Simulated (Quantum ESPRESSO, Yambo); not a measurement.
# Excitons of GaAs (P6_3mc) on ever denser meshes, part 3 of 4

Aim: the absorption spectrum of GaAs (P6_3mc) with electron-hole interaction, and what each part of the kernel does.

Quantum ESPRESSO 7.5 and Yambo 5.3.0; LDA and many-body steps on it, plane waves. Known limits of the many-body steps: not at the basis limit; mesh may overstate the screening; screening runs away on this mesh; no spin-orbit coupling; coarse k mesh; bindings not settled in the k mesh.

So far. Step 8 (Triplet (no exchange term)): The lowest triplet lies at 1.077 eV; without spin-orbit coupling triplets are dark, so no spectrum is read. Step 9 (Empty states on the mesh, 9×9×6 mesh, 65 bands): On this mesh the gap is 0.235 eV.

**11. k mesh (9×9×6)**

This step: Bethe-Salpeter equation on LDA with a scissors shift, plane waves, norm-conserving pseudopotentials.

The input, bse6.in:

```
optics
bss
bse
em1s
dipoles
rim_cut
RandQpts= 1000000
RandGvec= 1 RL
Chimod= "HARTREE"
BSKmod= "SEX"
BSEmod= "resonant"
BSSmod= "d"
BSENGexx= 20 Ry
BSENGBlk= 4 Ry
% BSEQptR
 1 | 1 |
%
% BSEBands
 42 | 46 |
%
% BEnRange
 0 | 3 | eV
%
% BDmRange
 0.1 | 0.1 | eV
%
BEnSteps= 61
% BLongDir
 1 | 0 | 0 |
%
% BndsRnXs
 27 | 65 |
%
NGsBlkXs= 4 Ry
% LongDrXs
 1 | 1 | 1 |
%
% KfnQP_E
 0.853 | 1.0 | 1.0 |
%
WRbsWF
FFTGvecs= 47 Ry
```

The run is started by

```sh
OMP_NUM_THREADS=1 mpirun -n 4 yambo -F bse6.in -J bse6 -C bse6 > bse6.log
```

Log:

```text
 Yambo, version 5.3.0

 [02] CORE Variables Setup
 =========================

  [... cell, symmetries and grids as in the set-up ...]

  [02.05] Energies & Occupations
  ==============================

  [X] === General ===
  [X] Electronic Temperature                        :  0.000000  0.000000 [eV K]
  [X] Bosonic    Temperature                        :  0.000000  0.000000 [eV K]
  [X] Finite Temperature mode                       : no
  [X] El. density                                   :  0.96738E+24 [cm-3]
  [X] Fermi Level                                   :  9.514924 [eV]

  [X] === Gaps and Widths ===
  [X] Conduction Band Min                           :  0.234979 [eV]
  [X] Valence Band Max                              :  0.000000 [eV]
  [X] Filled Bands                                  :   44
  [X] Empty Bands                                   :   45   65
  [X] Direct Gap                                    :  0.234979 [eV]
  [X] Direct Gap localized at k                     :  1
  [X] Indirect Gap                                  :  0.234979 [eV]
  [X] Indirect Gap between kpts                     :  1  1
  [X] Last valence band width                       :  2.838107 [eV]
  [X] 1st conduction band width                     :  2.645519 [eV]

 [03] Transferred momenta grid and indexing
 ==========================================

 [BZ sampling] Q-grid is User defined and/or read from the database

 IBZ Q-points                                      :   62
 BZ  Q-points                                      :   486

 K/Q-points units:
 rlu = crystal or reduced units; cc = cartesian coordinates; iku = interal k-units

 Q [ 1]         [rlu]:  0.000000  0.000000  0.000000
 Q [ 2]         [rlu]:  0.000000  0.000000  0.166667
[...]
X matrix size                                    :   99
  X band range                                     :   27   65
  X e/h energy range                               : -1.000000 -1.000000 [eV]
  X Time ordering                                  : T
  X Hxc Kernel                                     : HARTREE
  X Drude frequency                                :  0.000000  0.000000
  X poles                                          :  100.0000 [o/o]
  RL vectors in the sum                            :   3405
  [r,Vnl] included                                 : yes
  Field direction                                  :  0.577350E-5  0.577350E-5  0.577350E-5
  BZ energy Double Grid                            : no
  BZ energy DbGd points                            : 0
  BZ Q point size factor                           : -1.000000
  X Optical Averaged directions                    : none

 [08] Bethe Salpeter Equation driver
 ===================================

  [08.01] Bethe Salpeter Equation @q1
  ===================================

   [08.01.01] Transition pre-analysis @q1
   ======================================

   [08.01.02] Transition Groups build-up @q1
   =========================================

   [BSK] Transition groups (total):  124
   [BSK] Size (resonant):  2916
   [BSK]         (total):  2916
   [BSK] N. of matrices :  1

   [08.01.03] Loading Dipoles @q1
   ==============================

   [08.01.04] Independent Particles properties @q1
   ===============================================

   ==========================================================

   [BSE] Exchange components :   953
   [BSE] Correlation components :    99   537

    [08.01.05.01] Screened interaction header I/O
    =============================================

    [08.01.05.02] Main kernel loop
    ==============================

    [08.01.05.03] Wave-Function Phases
    ==================================

    [BSE] WF phases found       :  67.25806 [o/o]

   [08.01.06] BSE solver(s) @q1
   ============================

   [08.01.07] Diago Solver @q1
   ===========================

 [11] Game Over & Game summary
```

Numbers from this step:

```
transitions in the window                                      : 2916
direct gap of the transition levels                            : 1.088 eV
lowest state                                                   : 1.074 eV
first strong exciton (over a fiftieth of the strongest listed) : 1.074 eV
binding of the lowest state below the direct gap               : 0.01423 eV
Coulomb term of one mesh cell                                  : 0.02543 eV
```

The binding is 0.56 times the screened Coulomb term of one mesh cell (0.03 eV), so it is not shown settled.

The lowest state lies at 1.074 eV, 0.014 eV under the direct gap.

The window of bands is narrower than in the first exciton run, so this row is not like for like with it.

The program warns that the window of bands cuts a degenerate level, which breaks the symmetry of states and spectrum.

**12. Triplet (no exchange term)**

bse7.in, as its differences from bse6.in of step 11:

```diff
@@ -12,3 +12,3 @@
 BSSmod= "d"
-BSENGexx= 20 Ry
+BSENGexx= 1 RL
 BSENGBlk= 4 Ry
```

The run is started by

```sh
OMP_NUM_THREADS=1 mpirun -n 4 yambo -F bse7.in -J bse7,bse6_W -C bse7 > bse7.log
```

Log:

```text
 Yambo, version 5.3.0

 [02] CORE Variables Setup
 =========================

  [... cell, symmetries and grids as in the set-up ...]

  [02.05] Energies & Occupations
  ==============================

  [X] === General ===
  [X] Electronic Temperature                        :  0.000000  0.000000 [eV K]
  [X] Bosonic    Temperature                        :  0.000000  0.000000 [eV K]
  [X] Finite Temperature mode                       : no
  [X] El. density                                   :  0.96738E+24 [cm-3]
[...]
[06] Dipoles
 ============

  [06.01] Setup: observables and procedures
  =========================================

  [WARNING] [r,Vnl^pseudo] included in position and velocity dipoles.

  [WARNING] In case H contains other non local terms, these are neglected

 [07] Static Dielectric Matrix
 =============================

    [08.01.05.02] Main kernel loop
    ==============================

    [08.01.05.03] Wave-Function Phases
    ==================================

    [BSE] WF phases found       :  67.25806 [o/o]

   [08.01.06] BSE solver(s) @q1
   ============================

   [08.01.07] Diago Solver @q1
   ===========================

 [11] Game Over & Game summary
```

The lowest triplet lies at 1.072 eV; without spin-orbit coupling triplets are dark, so no spectrum is read.

The program warns that the window of bands cuts a degenerate level, which breaks the symmetry of states and spectrum.

**13. Empty states on the mesh, 12×12×8 mesh, 65 bands**

This step: Quantum ESPRESSO 7.5; DFT, LDA, plane waves, norm-conserving pseudopotentials.

The input, pw.in:

```
&control
  calculation = 'nscf'
  prefix = 'x'
  outdir = 'o'
  pseudo_dir = 'pseudo'
/
&system
  ibrav = 0
  nat = 4
  ntyp = 2
  ecutwfc = 104.0
  nbnd = 65
  force_symmorphic = .true.
/
&electrons
  conv_thr = 1e-9
  electron_maxstep = 80
  diago_full_acc = .true.
  diago_thr_init = 5e-6
/
ATOMIC_SPECIES
  Ga 69.723 Ga.upf
  As 74.922 As.upf
CELL_PARAMETERS angstrom
  3.9935904432 0.0000000000 0.0000000000
  -1.9967952216 3.4585507761 0.0000000000
  0.0000000000 0.0000000000 6.5861091900
ATOMIC_POSITIONS crystal
  Ga 0.3333333333 0.6666666667 1.0000000000
  Ga 0.6666666667 0.3333333333 0.5000000000
  As 0.3333333333 0.6666666667 0.3740159000
  As 0.6666666667 0.3333333333 0.8740159000
K_POINTS automatic
  12 12 8 0 0 0
```

The run is started by

```sh
OMP_NUM_THREADS=1 mpirun -n 4 pw.x -nk 4 -in pw.in > pw.out
```

Log:

```text
[banner, memory and clock lines left out]
Program PWSCF v.7.5 starts

     Atomic positions and unit cell read from directory:
     o/x.save/

     Message from routine setup:
     using ibrav=0 with symmetry is DISCOURAGED, use correct ibrav instead

     G-vector sticks info

     bravais-lattice index     =            0
     lattice parameter (alat)  =       7.5468  a.u.
     unit-cell volume          =     613.8796 (a.u.)^3
     number of atoms/cell      =            4
     number of atomic types    =            2
     number of electrons       =        88.00
[...]
4        As     tau(   4) = (   0.5000000   0.2886751   1.4414007  )

     number of k points=   131

     Number of k-points >= 100: set verbosity='high' to print them.

     Dense  grid:    88095 G-vectors     FFT dimensions: (  50,  50,  81)

     The potential is recalculated from file :
     o/x.save/charge-density

     Starting wfcs are   52 randomized atomic wfcs +   13 random wfcs

     Band Structure Calculation

     End of band structure calculation

     Number of k-points >= 100: set verbosity='high' to print the bands.

     highest occupied, lowest unoccupied level (ev):     9.5149    9.7499

     XML data file, pseudopotentials, collected wavefunctions
```

Wall time 1.7 min (4 MPI ranks); peak memory 0.52 GiB; 7 min of CPU time.

This step gave:

```yaml
gap: 0.2350 eV
k_of_the_valence_top: 0, 0, 0
k_of_the_conduction_bottom: 0, 0, 0
least_direct_gap: 0.2350 eV
k_points_computed: 131
lowest_point_of_the_top_converged_band_above_the_valence_top: 15.52 eV
```

On this mesh the gap is 0.235 eV.

**14. Conversion and set-up**

This step: Yambo 5.3.0; conversion and set-up on LDA, plane waves, norm-conserving pseudopotentials.

The run is started by

```sh
(cd o/x.save; p2y > p2y.log; mv SAVE ../..); yambo > setup.log
```

Log:

```text
 Yambo, version 5.3.0

 [02] CORE Variables Setup
 =========================

  [02.01] Unit cells
  ==================

  Cell kind             :  HCP
  Atoms in the cell     :  Ga  As
  number of Ga atoms    :  2
  number of As atoms    :  2

  List of atomic masses
  Mass of Ga    :  69.72300
  Mass of As    :  74.92200

  List of atomic coordinates    : [cc]
  Ga1       : -0.37734E-09   4.3571       12.446      order 1
  Ga2       :  3.773396  2.178571  6.222971  order 2
  As1       : -0.37734E-09   4.3571       4.6550      order 3
[...]
BZ  Q-points                                      :  1152

 K/Q-points units:
 rlu = crystal or reduced units; cc = cartesian coordinates; iku = interal k-units

 Q [  1]        [rlu]:  0.000000  0.000000  0.000000
 Q [  2]        [rlu]:  0.000000  0.000000  0.125000
 Q [  3]        [rlu]:  0.000000  0.000000  0.250000
[...]
[... 38 further rows ...]
 Q [ 49]        [rlu]:  0.083333  0.250000  0.375000
 Q [ 50]        [rlu]:  0.083333  0.250000 -0.500000

 Remaining 81 points informations can be written running with -fatlog

  [03.01] X indexes
  =================

   [03.01.01] Sigma indexes
   ========================

 [06] Game Over & Game summary
```

**15. k mesh (12×12×8)**

This step: Bethe-Salpeter equation on LDA with a scissors shift, plane waves, norm-conserving pseudopotentials.

bse9.in, as its differences from bse7.in of step 12:

```diff
@@ -12,3 +12,3 @@
 BSSmod= "d"
-BSENGexx= 1 RL
+BSENGexx= 20 Ry
 BSENGBlk= 4 Ry
@@ -18,3 +18,3 @@
 % BSEBands
- 42 | 46 |
+ 43 | 46 |
 %
```

The run is started by

```sh
OMP_NUM_THREADS=1 mpirun -n 4 yambo -F bse9.in -J bse9 -C bse9 > bse9.log
```

Log:

```text
 Yambo, version 5.3.0

 [02] CORE Variables Setup
 =========================

  [... cell, symmetries and grids as in the set-up ...]

  [02.05] Energies & Occupations
  ==============================

  [X] === General ===
  [X] Electronic Temperature                        :  0.000000  0.000000 [eV K]
  [X] Bosonic    Temperature                        :  0.000000  0.000000 [eV K]
  [X] Finite Temperature mode                       : no
  [X] El. density                                   :  0.96738E+24 [cm-3]
[...]
[08.01.04] Independent Particles properties @q1
   ===============================================

   ==========================================================

   [BSE] Exchange components :   953
   [BSE] Correlation components :    99   537

    [08.01.05.01] Screened interaction header I/O
    =============================================

    [08.01.05.02] Main kernel loop
    ==============================

    [08.01.05.03] Wave-Function Phases
    ==================================

    [BSE] WF phases found       :  74.74555 [o/o]

   [08.01.06] BSE solver(s) @q1
   ============================

   [08.01.07] Diago Solver @q1
   ===========================

 [11] Game Over & Game summary
```

Numbers from this step:

| Item | Value |
| --- | --- |
| transitions in the window | 4608 |
| direct gap of the transition levels | 1.088 eV |
| lowest state | 1.067 eV |
| first strong exciton (over a fiftieth of the strongest listed) | 1.067 eV |
| binding of the lowest state below the direct gap | 0.02057 eV |
| Coulomb term of one mesh cell | 0.03257 eV |

The binding is 0.63 times the screened Coulomb term of one mesh cell (0.03 eV), so it is not shown settled.

The lowest state lies at 1.067 eV, 0.021 eV under the direct gap.

The window of bands is narrower than in the first exciton run, so this row is not like for like with it.

The program warns that the window of bands cuts a degenerate level, which breaks the symmetry of states and spectrum.

(Continued in part 4 of 4.)

[Paths, hosts, dates, memory and timing lines, banners, echoed tables and standing remarks are left out of the program output.]

[Logs are printed without paths, hosts, clocks, repeated set-up lines and the standing remarks that a program may print on its own settings, such as how far it seeks lower states.]

[Runs of the session that timed out or met a known fault of the program may be left out.]

[Hosts, paths, dates, database ids (printed as entryN), source tags and the programs' standing remarks are cut or masked in the printed files.]
